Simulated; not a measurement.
## BaZrO3 (Pm-3m): phonons and vibrational spectra

How does BaZrO3 (Pm-3m) vibrate, and is this structure a minimum?

Program: an electronic-structure code. Level of theory: DFT PBE, scalar-relativistic, plane waves, PAW. Results are calculated unless marked as measured.

Experimental background.

“Excitation-Dependent Photoluminescence of BaZrO3:Eu3+ Crystals” (2022, pmc:9457899) reports for BaZrO3, cubic perovskite, by XRD Rietveld refinement (undoped submicron crystals from molten salt synthesis): lattice constant a (a, undoped) 4.1947 ± 0.0002 Å [submicron molten-salt powder; measurement temperature not stated].

For BaZrO3, cubic perovskite (ceramic, earlier study, 300 K), “Broadband dielectric spectroscopy of Ba(Zr,Ti)O3: dynamics of relaxors and diffuse ferroelectrics” (2013, arxiv:1312.3131) quotes earlier work: static dielectric constant (static permittivity) about 36 [polycrystalline ceramic; value quoted from the authors' earlier paper].

### 1. The starting structure

Symmetry: Pm-3m, No. 221, cubic system. Conventional cell: a = 4.191 Å, b = 4.191 Å, c = 4.191 Å, α = 90.00°, β = 90.00°, γ = 90.00°. Nearest to Ba lie 12 O at 2.96 Å. Nearest to Zr lie 6 O at 2.10 Å. Nearest to O lie 2 Zr at 2.10 Å and 4 Ba at 2.96 Å. Farther neighbours and most contacts between anions are not listed.

As a file:

```cif
data_structure
_symmetry_space_group_name_H-M 'Pm-3m'
_symmetry_Int_Tables_number 221
_cell_length_a 4.1913
_cell_length_b 4.1913
_cell_length_c 4.1913
_cell_angle_alpha 90.000
_cell_angle_beta 90.000
_cell_angle_gamma 90.000
_cell_volume 73.63
loop_
_atom_site_label
_atom_site_type_symbol
_atom_site_symmetry_multiplicity
_atom_site_Wyckoff_symbol
_atom_site_fract_x
_atom_site_fract_y
_atom_site_fract_z
_atom_site_occupancy
Ba1 Ba 1 a 0.00000 0.00000 0.00000 1
Zr1 Zr 1 b 0.50000 0.50000 0.50000 1
O1 O 3 c 0.00000 0.50000 0.50000 1
```

### 2. Relaxation

The cell and atoms are relaxed, since residual forces and stress would shift the frequencies.

The input, input.yaml:

```yaml
crystal:
  lattice:
    - [4.19134, 0.0, 0.0]
    - [0.0, 4.19134, 0.0]
    - [0.0, 0.0, 4.19134]
  atoms:
    - { symbol: Ba, position: [0.0, 0.0, 0.0] }
    - { symbol: Zr, position: [0.5, 0.5, 0.5] }
    - { symbol: O, position: [0.0, 0.5, 0.5] }
    - { symbol: O, position: [0.5, 0.0, 0.5] }
    - { symbol: O, position: [0.5, 0.5, 0.0] }
kpoints:
  mp_grid: { grid: [6, 6, 6] }
hamiltonian:
  xc: pbe
scf:
  occupations: { method: gaussian, width: 0.02 }
output:
  forces: true
  stress: true
  eigenvalues: true
relax:
  adjacent_minimum: "off"
  f_tol: 0.005
  max_steps: 80
  cell: { stress_tol: 0.05 }
```

Run with:

```
$ dft run input.yaml --threads 4 --pin off --max-ram 14336MiB --backend cpu --events-out ev --progress --plain --runs-dir out
```

Numbers of over 12 decimals in the logs are rounded to 6 here.

The log of the run:

```text
Engine: dft, aarch64-unknown-linux-gnu
Pseudopotentials: kind: paw
Pseudopotential: Ba, paw, valence charge 10, recommended cutoff 420 eV (normal), Ba.paw
Pseudopotential: Zr, paw, valence charge 12, recommended cutoff 420 eV (normal), Zr.paw
Pseudopotential: O, paw, valence charge 6, recommended cutoff 420 eV (normal), O.paw
Functional definition: PBE
  parameter kappa = 0.804
  parameter beta = 0.066725
  exchange = pbe_x(kappa = kappa, mu = beta*pi^2/3)
  correlation = pbe_c(beta = beta)
Crystal: 5 atoms, lattice volume = 73.631 Å³
Basis set: ecut = 420 eV, 1419 PW (Γ), exchange–correlation on 60×60×60 points (8 copies of the dense FFT grid, shifted against one another)
Bands: 25, of which v1, the nominal top of the filled ones, is band 20 counted from 1 (19 counted from 0)
Symmetry: 48 space group operations
Space group: Pm-3m (ITA 221), of the structure as read, at distance tolerance 4.2e-5 Å
k-points: 20 of 216
Non-local potential: Ba, projectors of the file, l = 0: 3, l = 1: 2, l = 2: 2, l = 3: 2
Non-local potential: Zr, projectors of the file, l = 0: 3, l = 1: 2, l = 2: 2, l = 3: 2
Non-local potential: O, projectors of the file, l = 0: 2, l = 1: 2, l = 2: 1
PAW form: soft (Blöchl's): semilocal exchange-correlation on the pseudo side does not see the compensation charge
PAW one-centre angular grid: Ba, 194 points (default); XC on 64 Gauss nodes
PAW one-centre angular grid: Zr, 590 points (default); XC on 64 Gauss nodes
PAW one-centre angular grid: O, 110 points (default); XC on 64 Gauss nodes
Initial density: superposition of atomic densities (neutral atoms: chi_scale 0, normalization atom), corrected by the library's trained network
Initial wavefunctions: pseudopotential atomic-orbital guess
Functional: x = pbe(κ = 0.804, μ = 0.219515), c = pbe(β = 0.066725)
SCF iter   1: F=—  HF=-11844.670665 eV  |F-HF|=—  |Δ(HF+E_count)|=         —  Δρ=8.25e-4  dr2=2.25e-4  ethr=1.77e-3  ⟨swp⟩=7.7  Hψ=2702  notcnv=0
preconditioner: auto → Resta (q_TF=auto, 2.464 Å⁻¹)  ε∞=3.7  [insulator: Δε(μ)=3.227 eV  Ē_g=16.139 eV  σ=0.020 eV  W_gap=1.00  n_scr=18 (ndim 8)  ℏωp=26.7 eV  f_vac=0.000  D(μ)=0.00/eV (n_scr^D=0)  ε∞_Penn≈3.7]
SCF iter   2: F=—  HF=-11844.670643 eV  |F-HF|=—  |Δ(HF+E_count)|=   2.19e-5  Δρ=4.53e-4  dr2=7.33e-5  ethr=5.63e-7  ⟨swp⟩=2.8  Hψ=1137  notcnv=0  defer=6
SCF iter   3: F=—  HF=-11844.670700 eV  |F-HF|=—  |Δ(HF+E_count)|=   5.66e-5  Δρ=3.55e-4  dr2=6.87e-5  ethr=1.83e-7  ⟨swp⟩=2.0  Hψ=785  notcnv=0  defer=8
SCF iter   4: F=—  HF=-11844.670687 eV  |F-HF|=—  |Δ(HF+E_count)|=   1.28e-5  Δρ=9.62e-5  dr2=2.41e-6  ethr=1.72e-7  ⟨swp⟩=2.0  Hψ=683  notcnv=0  defer=8
iter 5 did not close the SCF: its close was put off for the readings that it lacked (scf_convergence_deferred on its scf_iter line)
SCF iter   5: F=-11844.670693 eV  HF=-11844.670693 eV  |F-HF|=3.67e-8  |Δ(HF+E_count)|=   5.95e-6  Δρ=7.71e-6  dr2=2.56e-8  ethr=6.04e-9  ⟨swp⟩=2.0  Hψ=813  notcnv=0  defer=8
SCF iter   6: F=-11844.670693 eV  HF=-11844.670693 eV  |F-HF|=1.47e-9  |Δ(HF+E_count)|=   4.25e-8  Δρ=1.59e-6  dr2=1.53e-9  ethr=6.40e-11  ⟨swp⟩=6.8  Hψ=2208  notcnv=0
SCF 1 converged in 6 iterations: F = -11844.670693 eV  dr2 = 1.53e-9
  greatest PAW one-centre occupation: 0.995 electrons in one spin orbital (limit 2), on the Zr atom at site 1 (counted from 0), in its partial waves of l = 0
relax step   1: F+E_penalty+E_count = -11844.67069310 eV  Δ(F+E_penalty+E_count) = +0.000e0 eV  max|allowed force component| = 4.326e-29 eV/Å  Δτ_max = 0.0000 Å  P = +4.049 GPa  Ω = 73.631 Å³  (6 SCF iters, dr2 threshold 1.00e-7 eV, accepted)
Crystal: 5 atoms, lattice volume = 76.429 Å³
Basis set: ecut = 420 eV, 1503 PW (Γ), exchange–correlation on 60×60×60 points (8 copies of the dense FFT grid, shifted against one another)
Initial density: handed on by an earlier stage of this run
Initial wavefunctions: those handed on with the density
iter 1 solved again at ethr=1.84e-5 eV; its pass at ethr=3.10e-3 eV (dr2=7.34e-3 eV) is discarded
SCF iter   1: F=—  HF=-11844.680644 eV  |F-HF|=—  |Δ(HF+E_count)|=         —  Δρ=3.59e-3  dr2=7.03e-3  ethr=1.84e-5  ⟨swp⟩=1.8  Hψ=3060  notcnv=0
preconditioner: auto → Resta (q_TF=auto, 2.449 Å⁻¹)  ε∞=3.7  [insulator: Δε(μ)=3.152 eV  Ē_g=15.974 eV  σ=0.020 eV  W_gap=1.00  n_scr=18 (ndim 8)  ℏωp=26.2 eV  f_vac=0.001  D(μ)=0.00/eV (n_scr^D=0)  ε∞_Penn≈3.7]
SCF iter   2: F=—  HF=-11844.679072 eV  |F-HF|=—  |Δ(HF+E_count)|=   1.57e-3  Δρ=1.37e-3  dr2=1.21e-3  ethr=1.76e-5  ⟨swp⟩=2.1  Hψ=882  notcnv=0
SCF iter   3: F=—  HF=-11844.678914 eV  |F-HF|=—  |Δ(HF+E_count)|=   1.58e-4  Δρ=7.06e-4  dr2=2.84e-4  ethr=3.02e-6  ⟨swp⟩=2.0  Hψ=837  notcnv=0
SCF iter   4: F=—  HF=-11844.678914 eV  |F-HF|=—  |Δ(HF+E_count)|=   2.09e-7  Δρ=1.49e-4  dr2=1.16e-5  ethr=7.10e-7  ⟨swp⟩=2.0  Hψ=825  notcnv=0
SCF iter   5: F=-11844.678930 eV  HF=-11844.678930 eV  |F-HF|=4.94e-7  |Δ(HF+E_count)|=   1.56e-5  Δρ=2.14e-5  dr2=2.57e-7  ethr=1.25e-9  ⟨swp⟩=6.5  Hψ=2882  notcnv=0
SCF 2 converged in 5 iterations: F = -11844.678930 eV  dr2 = 2.57e-7
relax step   2: F+E_penalty+E_count = -11844.67893041 eV  Δ(F+E_penalty+E_count) = -8.237e-3 eV  max|allowed force component| = 6.732e-30 eV/Å  Δτ_max = 0.0000 Å  P = -1.940 GPa  Ω = 76.429 Å³  energy of the carried Pulay correction = -8.568e-3 eV  (5 SCF iters, dr2 threshold 5.00e-7 eV, accepted)
Crystal: 5 atoms, lattice volume = 75.500 Å³
iter 1 solved again at ethr=2.10e-6 eV; its pass at ethr=3.10e-3 eV (dr2=8.38e-4 eV) is discarded
SCF iter   1: F=—  HF=-11844.687841 eV  |F-HF|=—  |Δ(HF+E_count)|=         —  Δρ=1.13e-3  dr2=6.63e-4  ethr=2.10e-6  ⟨swp⟩=2.0  Hψ=2974  notcnv=0
preconditioner: auto → Resta (q_TF=auto, 2.454 Å⁻¹)  ε∞=3.7  [insulator: Δε(μ)=3.181 eV  Ē_g=16.035 eV  σ=0.020 eV  W_gap=1.00  n_scr=18 (ndim 8)  ℏωp=26.3 eV  f_vac=0.000  D(μ)=0.00/eV (n_scr^D=0)  ε∞_Penn≈3.7]
SCF iter   2: F=—  HF=-11844.687688 eV  |F-HF|=—  |Δ(HF+E_count)|=   1.53e-4  Δρ=4.32e-4  dr2=1.15e-4  ethr=1.66e-6  ⟨swp⟩=2.0  Hψ=783  notcnv=0
SCF iter   3: F=—  HF=-11844.687628 eV  |F-HF|=—  |Δ(HF+E_count)|=   5.98e-5  Δρ=2.25e-4  dr2=2.65e-5  ethr=2.87e-7  ⟨swp⟩=2.4  Hψ=826  notcnv=0
SCF iter   4: F=—  HF=-11844.687630 eV  |F-HF|=—  |Δ(HF+E_count)|=   1.62e-6  Δρ=4.46e-5  dr2=1.01e-6  ethr=6.62e-8  ⟨swp⟩=2.0  Hψ=815  notcnv=0
SCF iter   5: F=-11844.687631 eV  HF=-11844.687631 eV  |F-HF|=4.34e-8  |Δ(HF+E_count)|=   1.24e-6  Δρ=6.39e-6  dr2=2.29e-8  ethr=1.25e-9  ⟨swp⟩=7.4  Hψ=2350  notcnv=0
SCF 3 converged in 5 iterations: F = -11844.687631 eV  dr2 = 2.29e-8
relax step   3: F+E_penalty+E_count = -11844.68763123 eV  Δ(F+E_penalty+E_count) = -8.701e-3 eV  max|allowed force component| = 6.876e-30 eV/Å  Δτ_max = 0.0000 Å  P = -0.072 GPa  Ω = 75.500 Å³  energy of the carried Pulay correction = -5.758e-3 eV  (5 SCF iters, dr2 threshold 5.00e-7 eV, accepted)
[...]
relax step   4: F+E_penalty+E_count = -11844.68774400 eV  Δ(F+E_penalty+E_count) = -1.128e-4 eV  max|allowed force component| = 8.375e-30 eV/Å  Δτ_max = 0.0000 Å  P = -0.001 GPa  Ω = 75.465 Å³  energy of the carried Pulay correction = -5.653e-3 eV  (4 SCF iters, dr2 threshold 1.30e-8 eV, accepted)
[...]
relax step   5: F+E_penalty+E_count = -11844.69453994 eV  Δ(F+E_penalty+E_count) = -6.796e-3 eV  max|allowed force component| = 1.007e-29 eV/Å  Δτ_max = 0.0000 Å  P = +0.145 GPa  Ω = 75.465 Å³  stress off target by 1.45e-1 GPa  SCF on the basis re-selected at this cell (its energy is not comparable with the rows above)  (6 SCF iters)
[...]
relax step   6: F+E_penalty+E_count = -11844.69436372 eV  Δ(F+E_penalty+E_count) = +1.762e-4 eV  max|allowed force component| = 1.200e-29 eV/Å  Δτ_max = 0.0000 Å  P = +0.004 GPa  Ω = 75.535 Å³  energy of the carried Pulay correction = -2.085e-4 eV  (4 SCF iters, dr2 threshold 5.23e-8 eV, accepted)
iter 1 solved again at ethr=2.70e-7 eV; its pass at ethr=3.10e-3 eV (dr2=1.08e-4 eV) is discarded
SCF iter   1: F=—  HF=-11844.694553 eV  |F-HF|=—  |Δ(HF+E_count)|=         —  Δρ=1.62e-5  dr2=5.57e-8  ethr=2.70e-7  ⟨swp⟩=3.0  Hψ=4115  notcnv=0
eigensolver tolerance schedule: the retry pair's looser diagonalisation over-reported the residual by 1939.50 of it (diagonalisation noise at 0.20 of the residual, at the tolerance the schedule requests for it); recorded, not acted on — ethr = c·dr2/N_el stays at c = 1.0e-1
SCF iter   2: F=—  HF=-11844.694519 eV  |F-HF|=—  |Δ(HF+E_count)|=   3.41e-5  Δρ=8.08e-6  dr2=1.24e-8  ethr=1.39e-10  ⟨swp⟩=3.0  Hψ=1260  notcnv=0
SCF iter   3: F=—  HF=-11844.694519 eV  |F-HF|=—  |Δ(HF+E_count)|=   8.33e-9  Δρ=5.37e-6  dr2=5.48e-9  ethr=3.10e-11  ⟨swp⟩=1.4  Hψ=533  notcnv=0
SCF iter   4: F=—  HF=-11844.694519 eV  |F-HF|=—  |Δ(HF+E_count)|=   8.24e-9  Δρ=2.10e-6  dr2=2.17e-9  ethr=1.37e-11  ⟨swp⟩=2.8  Hψ=892  notcnv=0
SCF iter   5: F=-11844.694519 eV  HF=-11844.694519 eV  |F-HF|=8.37e-11  |Δ(HF+E_count)|=  6.73e-11  Δρ=4.95e-7  dr2=4.38e-11  ethr=1.00e-12  ⟨swp⟩=4.1  Hψ=2318  notcnv=0
SCF 7 converged in 5 iterations: F = -11844.694519 eV  dr2 = 4.38e-11
relax step   7: F+E_penalty+E_count = -11844.69451860 eV  Δ(F+E_penalty+E_count) = -1.549e-4 eV  max|allowed force component| = 9.006e-30 eV/Å  Δτ_max = 0.0000 Å  P = +0.006 GPa  Ω = 75.535 Å³  stress off target by 5.86e-3 GPa  SCF on the basis re-selected at this cell (its energy is not comparable with the rows above)  (5 SCF iters)
basis re-selected at this cell: Δ(F+E_penalty+E_count) = -1.549e-4 eV, ΔP = +0.002 GPa vs the last step (what re-selecting the basis moved, of the pressure what is left beyond the Pulay correction that the steps carried, after the strain that the cell walked since its last selection, with what the two solves' SCF thresholds leave and, on support functions, any second-order correction that the steps lacked; it is no m [...]
SCF converged after 5 iterations
Free energy (F): -11844.694519 eV
Harris-Foulkes:  -11844.694519 eV  (|F-HF|=8.37e-11)
Internal energy: -11844.694519 eV  (E = F + TS)
E sigma→0 (E₀):  -11844.694519 eV
Fermi energy:    11.089257 eV
--- Per-component energies (eV) ---
  E_band       = -105.374908
  E_kinetic    = 1030.802565
  E_local      = -1968.953642  (includes V_loc(G=0)·N_el)
  E_nonlocal   = 275.797569
  E_hartree    = 696.133184
  E_xc         = -555.430108
  E_vxc        = -614.594596  (∫ρ·V_xc dr)
  E_paw        = -8652.102627  (= ΣΔE_a)
  E_vpaw       = -220.700656  (= ΣTr[D̂ρ^β])
  E_aug_tail   = 0.007393  (compensation charges beyond the density's cutoff)
  E_ewald      = -2670.948852
  E_smearing   = -0.000000  (= −TS)
  E_closure    = -0.000000  (closes the sum)
  Σ components = -11844.694519   (vs F -11844.694519, Δ=0.00e0)
--- Forces (eV/Å), atoms counted from 1 ---
  atom   1  Ba    -0.00000000     0.00000000    -0.00000000
  atom   2  Zr     0.00000000    -0.00000000    -0.00000000
  atom   3  O      0.00000000     0.00000000     0.00000000
  atom   4  O     -0.00000000     0.00000000     0.00000000
  atom   5  O     -0.00000000    -0.00000000     0.00000000
  max |Σ_I F_I| component: 7.56e-30 eV/Å
--- Stress (GPa, compression-positive) ---
        0.005863       0.000000      -0.000000
       -0.000000       0.005863      -0.000000
       -0.000000      -0.000000       0.005863
  P = ⅓ Tr σ = 0.0059 GPa (0.059 kbar)
--- Band table (eV; the first three rows and the last of 20) ---
  k-point 0: bands = [... 16 lower, 8.5386, 9.2750, 9.2750, 9.2750, 12.6791, 12.6791, 12.6791, 14.2108, ... 1 higher]
  k-point 1: bands = [... 16 lower, 8.3652, 8.6568, 9.1871, 9.1871, 12.7568, 13.2531, 13.2531, 14.6094, ... 1 higher]
  k-point 2: bands = [... 16 lower, 7.9938, 8.0606, 9.0764, 9.0764, 12.9299, 14.4027, 14.4027, 15.4446, ... 1 higher]
  k-point 19: bands = [... 16 lower, 7.0202, 9.4994, 9.4994, 9.4994, 15.4654, 15.4654, 15.4654, 16.2796, ... 1 higher]
--- Relaxed structure (5 steps of the walk, 5 accepted, 2 SCFs on fresh bases) ---
  F+E_penalty+E_count = -11844.69451860 eV   max|allowed force component| = 9.006e-30 eV/Å   (the final SCF, on the basis selected at the relaxed cell)
  cell:  # Å, volume = 75.5348 Å³
    - [4.227163, 0, 0]
    - [0, 4.227163, 0]
    - [0, 0.0, 4.227163]
  atoms:
    - { symbol: Ba, position: [0, 0, 0] }
    - { symbol: Zr, position: [0.5, 0.5, 0.5] }
    - { symbol: O, position: [0, 0.5, 0.5] }
    - { symbol: O, position: [0.5, 0, 0.5] }
    - { symbol: O, position: [0.5, 0.5, 0] }
```

Elapsed: 4.6 s, on 4 threads of Arm Neoverse V2, shared host; peak memory 0.41 GiB; 16 s of CPU time.

The steps of the relaxation:

| step | energy less that of the first step (eV) | largest force component (eV/Å) | pressure (GPa) | volume (Å³) |
| --- | --- | --- | --- | --- |
| 1 | 0.0000 | 0.0000 | 4.05 | 73.63 |
| 2 | -0.0082 | 0.0000 | -1.94 | 76.43 |
| 3 | -0.0169 | 0.0000 | -0.07 | 75.50 |
| 4 | -0.0171 | 0.0000 | 0.00 | 75.47 |
| 5* | -0.0238 | 0.0000 | 0.14 | 75.47 |
| 6 | -0.0237 | 0.0000 | 0.00 | 75.53 |
| 7* | -0.0238 | 0.0000 | 0.01 | 75.53 |

Relaxation steps marked * repeat the geometry before them on a plane-wave basis chosen anew for their cell, so energy and pressure can jump there.

The run keeps the 48 symmetry operations that it works with, so distortions that break them were not tested.

| conventional cell, symmetrised | before | after | change |
| --- | --- | --- | --- |
| a (Å) | 4.191 | 4.227 | +0.9 % |
| b (Å) | 4.191 | 4.227 | +0.9 % |
| c (Å) | 4.191 | 4.227 | +0.9 % |
| volume (Å³/atom) | 14.73 | 15.11 | +2.6 % |

Numbers from this step:

| Property | Result |
| --- | --- |
| pressure | 0.005863 GPa |
| gap on the k-mesh | 3.180 eV |
| volume per atom | 15.11 Å³ |
| direct gap on mesh | 3.404 eV |

In this step the volume went from 14.73 to 15.11 Å³/atom.

### 3. Relaxing to small forces for the phonons

Phonons need a cell at rest on their own settings, so the relaxation is repeated with tight tolerances on forces and stress on the k mesh and occupations of the first response run.

The input, input.yaml:

```yaml
crystal:
  lattice:
    - [4.2271626591, 0.0, 0.0]
    - [0.0, 4.2271626591, 0.0]
    - [0.0, 0.0, 4.2271626591]
  atoms:
    - { symbol: Ba, position: [0.0, 0.0, 0.0] }
    - { symbol: Zr, position: [0.5, 0.5, 0.5] }
    - { symbol: O, position: [0.0, 0.5, 0.5] }
    - { symbol: O, position: [0.5, 0.0, 0.5] }
    - { symbol: O, position: [0.5, 0.5, 0.0] }
kpoints:
  mp_grid: { grid: [6, 6, 6] }
hamiltonian:
  xc: pbe
scf:
  occupations: { method: fixed }
output:
  forces: true
  stress: true
  eigenvalues: true
relax:
  adjacent_minimum: "off"
  f_tol: 0.001
  max_steps: 60
  cell: { stress_tol: 0.01 }
```

The log of the run:

```text
[...]
Crystal: 5 atoms, lattice volume = 75.535 Å³
Basis set: ecut = 420 eV, 1419 PW (Γ), exchange–correlation on 60×60×60 points (8 copies of the dense FFT grid, shifted against one another)
Bands: 25, of which v1, the nominal top of the filled ones, is band 20 counted from 1 (19 counted from 0)
Symmetry: 48 space group operations
[...]
k-points: 20 of 216
[...]
--- Relaxed structure (1 steps of the walk, 1 accepted, 1 SCFs on fresh bases) ---
[...]
cell:  # Å, volume = 75.5348 Å³
    - [4.2271626591, 0.0, 0.0]
    - [0.0, 4.2271626591, 0.0]
    - [0.0, 0.0, 4.2271626591]
  atoms:
    - { symbol: Ba, position: [0.0, 0.0, 0.0] }
    - { symbol: Zr, position: [0.5, 0.5, 0.5] }
    - { symbol: O, position: [0.0, 0.5, 0.5] }
    - { symbol: O, position: [0.5, 0.0, 0.5] }
    - { symbol: O, position: [0.5, 0.5, 0.0] }
[key lines of the parts left out:]
SCF converged after 8 iterations
Free energy (F): -11844.694519 eV
Fermi energy:    9.499395 eV
P = ⅓ Tr σ = 0.0059 GPa (0.059 kbar)
```

The job ended after 1.5 s (4 threads; peak memory 0.41 GiB).

Little changed from the start: no atom moved by 0.005 Å and no cell edge by 0.1 %.

Numbers from this step:

| Quantity | Value |
| --- | --- |
| pressure | 0.005862 GPa |

The forces vanish by symmetry and the pressure is 0.006 GPa, within the tolerances set. The cell now holds 15.11 Å³/atom.

(Part 1 of 2 ends here.)

[Logs are printed without paths, hosts, clocks, repeated set-up lines and the standing remarks that a program may print on its own settings, such as how far it seeks lower states.]

[Hosts, paths, dates, database ids (printed as entryN), source tags and the programs' standing remarks are cut or masked in the printed files.]
